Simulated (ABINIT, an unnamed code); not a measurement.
# AlN (F-43m): G0W0 with ABINIT, start to end, part 3 of 3

How does a plane-wave GW calculation on AlN (F-43m) run from the first input to the gap?

ABINIT 10.8.3.22 (patched build); PBE and many-body steps on it, plane waves. Known limits of the many-body steps: not at the basis limit.

So far. Step 4 (Empty states on the mesh, 6×6×6 mesh, 72 bands): On this mesh the gap is 3.325 eV. Step 5 (Screening, 6×6×6 mesh, 66 bands, screening to 217.7 eV): Local fields lower ε∞ by 9 %.

## (6) Self-energy, 6×6×6 mesh, 66 bands, screening to 217.7 eV

The self-energy is evaluated for the states that the input lists, and the levels follow from it, in one-shot runs by the linearised quasiparticle equation.

This step: G0W0 on PBE, plane waves, norm-conserving pseudopotentials.

run.abi reads:

```
acell 3*1.0 Angstrom
rprim 
  -0.000000000000 2.183993559600 2.183993559600
  2.183993559600 -0.000000000000 2.183993559600
  2.183993559600 2.183993559600 -0.000000000000
ntypat 2
znucl 13 7
natom 2
typat 1 2
xred 
  0.000000000000 0.000000000000 0.000000000000
  0.750000000000 0.750000000000 0.750000000000
pp_dirpath "pseudos"
pseudos "Al.upf, N.upf"
ecut 36
ngkpt 6 6 6
nshiftk 1
shiftk 0 0 0
kptopt 1
chksymbreak 0
istwfk *1
occopt 1
irdwfk 1
optdriver 4
nband 66
gwcalctyp 0
ecutsigx 36
symsigma 1
nkptgw 2
kptgw 
  0.0000000000 0.0000000000 0.0000000000
  0.5000000000 0.5000000000 0.0000000000
bdgw 
  2 8
  3 6
ecuteps 8
irdscr 1
ppmodel 1
indata_prefix "in"
outdata_prefix "out"
tmpdata_prefix "tmp"
```

Command:

```sh
> abinit run.abi > log
```

Numbers of over 12 decimals in the logs are rounded to 6 here.

What it wrote:

```text
.Version 10.8.3.22 of ABINIT. v10.8.2 released Aug 2026.

 Symmetries : space group F-4 3 m (#216); Bravais cF (face-center cubic)
[... echo of the input left out ...]
== DATASET  1 ==================================================================
-   mpi_nproc: 1, omp_nthreads: -1 (-1 if OMP is not activated)

--- !DatasetInfo
iteration_state: {dtset: 1, }
dimensions: {natom: 2, nkpt: 16, mband: 66, nsppol: 1, nspinor: 1, nspden: 1, mpw: 1464, }
cutoff_energies: {ecut:  36.0, pawecutdg:  -1.0, }
electrons: {nelect:   8.00000000E+00, charge:   0.00000000E+00, occopt:   1.00000000E+00, tsmear:   1.00000000E-02, }

 SIGMA: Calculation of the GW corrections

 Based on a program developped by R.W. Godby, V. Olevano, G. Onida, and L. Reining.
 Incorporated in ABINIT by V. Olevano, G.-M. Rignanese, and M. Torrent.
.Using double precision arithmetic ; gwpc =  8

[... cell and pseudopotentials left out ...]
--------------------------------------------------------------------------------

 ==== K-mesh for the wavefunctions ====
 Number of points in the irreducible wedge :    16
[... list of points left out ...]
 Together with 24 symmetry operations and time-reversal symmetry
 yields   216 points in the full Brillouin Zone.

 ==== Q-mesh for screening function ====
 Number of points in the irreducible wedge :    16
[... list of points left out ...]
 Together with 24 symmetry operations and time-reversal symmetry
 yields   216 points in the full Brillouin Zone.

 vcoul_init : cutoff-mode = AUXILIARY_FUNCTION
 q-points for optical limit:   1
     1)      0.000010    0.000020    0.000030
 setmesh: FFT mesh size selected  =    32x   32x   32
          total number of points  =        32768

 Number of electrons calculated from density =    8.0000; Expected =    8.0000
 average of density, n =  0.056900
 r_s =    1.6129
 omega_plasma =   23.0097 [eV]

 === KS Band Gaps ===
  >>>> For spin  1
   Minimum direct gap =   4.1921 [eV], located at k-point      :   0.0000  0.0000  0.0000
   Fundamental gap    =   3.3248 [eV], Top of valence bands at :   0.0000  0.0000  0.0000
                                       Bottom of conduction at :   0.5000  0.5000  0.0000
 SIGMA fundamental parameters:
 PLASMON POLE MODEL  1
 number of plane-waves for SigmaX                 1459
 number of plane-waves for SigmaC and W            169
 number of plane-waves for wavefunctions          1459
 number of bands                                    66
 number of independent spin polarizations            1
 number of spinorial components                      1
 number of k-points in IBZ                          16
 number of q-points in IBZ                          16
 number of symmetry operations                      24
 number of k-points in BZ                          216
 number of q-points in BZ                          216
 number of frequencies for dSigma/dE                 9
 frequency step for dSigma/dE [eV]                0.25
 number of omega for Sigma on real axis              0
 max omega for Sigma on real axis  [eV]           0.00
 zcut for avoiding poles [eV]                     0.10

 EPSILON^-1 parameters (SCR file):
 dimension of the eps^-1 matrix on file            169
 dimension of the eps^-1 matrix used               169
 number of plane-waves for wavefunctions          1459
 number of bands                                    66
 number of q-points in IBZ                          16
 number of frequencies                               2
 number of real frequencies                          1
 number of imag frequencies                          1

 matrix elements of self-energy operator (all in [eV])

 Perturbative Calculation

--- !SelfEnergy_ee
iteration_state: {dtset: 1, }
kpoint     : [   0.000,    0.000,    0.000, ]
spin       : 1
KS_gap     :    4.192
QP_gap     :    5.546
Delta_QP_KS:    1.354
data: !SigmaeeData |
     Band     E0 <VxcDFT>   SigX SigC(E0)      Z dSigC/dE  Sig(E)    E-E0       E
        2   5.159 -16.959 -20.996   3.101   0.786  -0.272 -17.694  -0.735   4.424
        3   5.159 -16.959 -20.996   3.101   0.786  -0.272 -17.694  -0.735   4.424
        4   5.159 -16.959 -20.996   3.101   0.786  -0.272 -17.694  -0.735   4.424
        5   9.351 -12.531  -8.056  -3.716   0.816  -0.226 -11.912   0.619   9.970
        6  17.748  -9.892  -4.092  -5.000   0.815  -0.227  -9.240   0.652  18.400
        7  17.748  -9.892  -4.092  -5.000   0.815  -0.227  -9.240   0.652  18.400
        8  17.748  -9.892  -4.092  -5.000   0.815  -0.227  -9.240   0.652  18.400

--- !SelfEnergy_ee
iteration_state: {dtset: 1, }
kpoint     : [   0.500,    0.500,    0.000, ]
spin       : 1
KS_gap     :    5.100
QP_gap     :    6.532
Delta_QP_KS:    1.432
data: !SigmaeeData |
     Band     E0 <VxcDFT>   SigX SigC(E0)      Z dSigC/dE  Sig(E)    E-E0       E
        3   3.383 -15.432 -20.146   3.381   0.782  -0.279 -16.475  -1.043   2.340
        4   3.383 -15.432 -20.146   3.381   0.782  -0.279 -16.475  -1.043   2.340
        5   8.483  -9.206  -5.016  -3.724   0.836  -0.197  -8.817   0.389   8.872
        6  13.810  -9.461  -4.383  -4.314   0.838  -0.193  -8.821   0.640  14.450

== END DATASET(S) ==============================================================
================================================================================

 -outvars: echo values of variables after computation  --------
           etotal      0.0000000000E+00
            nband          66
             nkpt          16
          spgroup         216
 [... the other variables as echoed above ...]

 Calculation completed.
```

Numbers from this step:

```
G0W0 gap on the points computed              : 4.448 eV
starting gap on the mesh                     : 3.325 eV
k of the valence top                         : 0, 0, 0
k of the conduction bottom                   : 0.5, 0.5, 0
Z at the valence top                         : 0.786
Z at the conduction bottom                   : 0.836
least direct G0W0 gap on the computed points : 5.546 eV
```

The gap on the mesh goes from 3.32 eV to 4.45 eV, a correction of +1.12 eV.

Limits: finite bands, cutoff and mesh. v1 is the top filled band, c1 the lowest empty one. The levels before and after the correction (eV, zero at the valence-band top of each column):

```
           conduction bottom  valence top
Kohn-Sham               3.32         0.00
     G0W0               4.45         0.00
```

```
                       level  energy (eV)
Kohn-Sham            Γ v3-v1        0.000
Kohn-Sham               Γ c1        4.192
Kohn-Sham            Γ c2-c4       12.589
Kohn-Sham  (0.5 0.5 0) v2-v1       -1.776
Kohn-Sham     (0.5 0.5 0) c1        3.325
Kohn-Sham     (0.5 0.5 0) c2        8.652
     G0W0            Γ v3-v1        0.000
     G0W0               Γ c1        5.546
     G0W0            Γ c2-c4       13.976
     G0W0  (0.5 0.5 0) v2-v1       -2.084
     G0W0     (0.5 0.5 0) c1        4.448
     G0W0     (0.5 0.5 0) c2       10.026
```

## (8) Summary of results

```json
{
  "PBE gap": "3.32 eV, indirect",
  "G0W0 gap on the mesh": "4.45 eV",
  "GW settings": "6×6×6 mesh, 66 bands, screening to 217.7 eV, Godby-Needs plasmon pole",
  "known limits": "not at the basis limit"
}
```

What this shows: G0W0 moves the gap on the mesh from 3.32 eV to 4.45 eV (+1.12 eV), with Z of 0.79 and 0.84 at the edges. Local fields lower the RPA ε∞ on this mesh from 4.80 to 4.36. Only 2 of the mesh's irreducible points were corrected, so a valley elsewhere could overtake. The dearest step here is «screening». Bands and cutoff are finite, so the gap is not at the basis limit. The miss can reach some tenths of an eV and take either sign; the mesh is an error of its own. In the G0W0 run levels were corrected at 2 k points alone, so a gap called «on the mesh» is the least over those, and an edge elsewhere would be missed.

[Paths, hosts, dates, memory and timing lines, banners, echoed tables and standing remarks are left out of the program output.]

[Logs are printed without paths, hosts, clocks, repeated set-up lines and the standing remarks that a program may print on its own settings, such as how far it seeks lower states.]

[Runs of the session that timed out or met a known fault of the program may be left out.]

[Hosts, paths, dates, database ids (printed as entryN), source tags and the programs' standing remarks are cut or masked in the printed files.]

[G0W0 gaps are taken among the corrected bands and points alone; a level outside them can change the order at an edge.]

[Where the unnamed code stands beside ABINIT at settings called matched, ABINIT's density can come from a denser mesh and the files from another edition; pairs whose starting gaps differed by over 0.03 eV were left out, so agreement reads better than it is.]
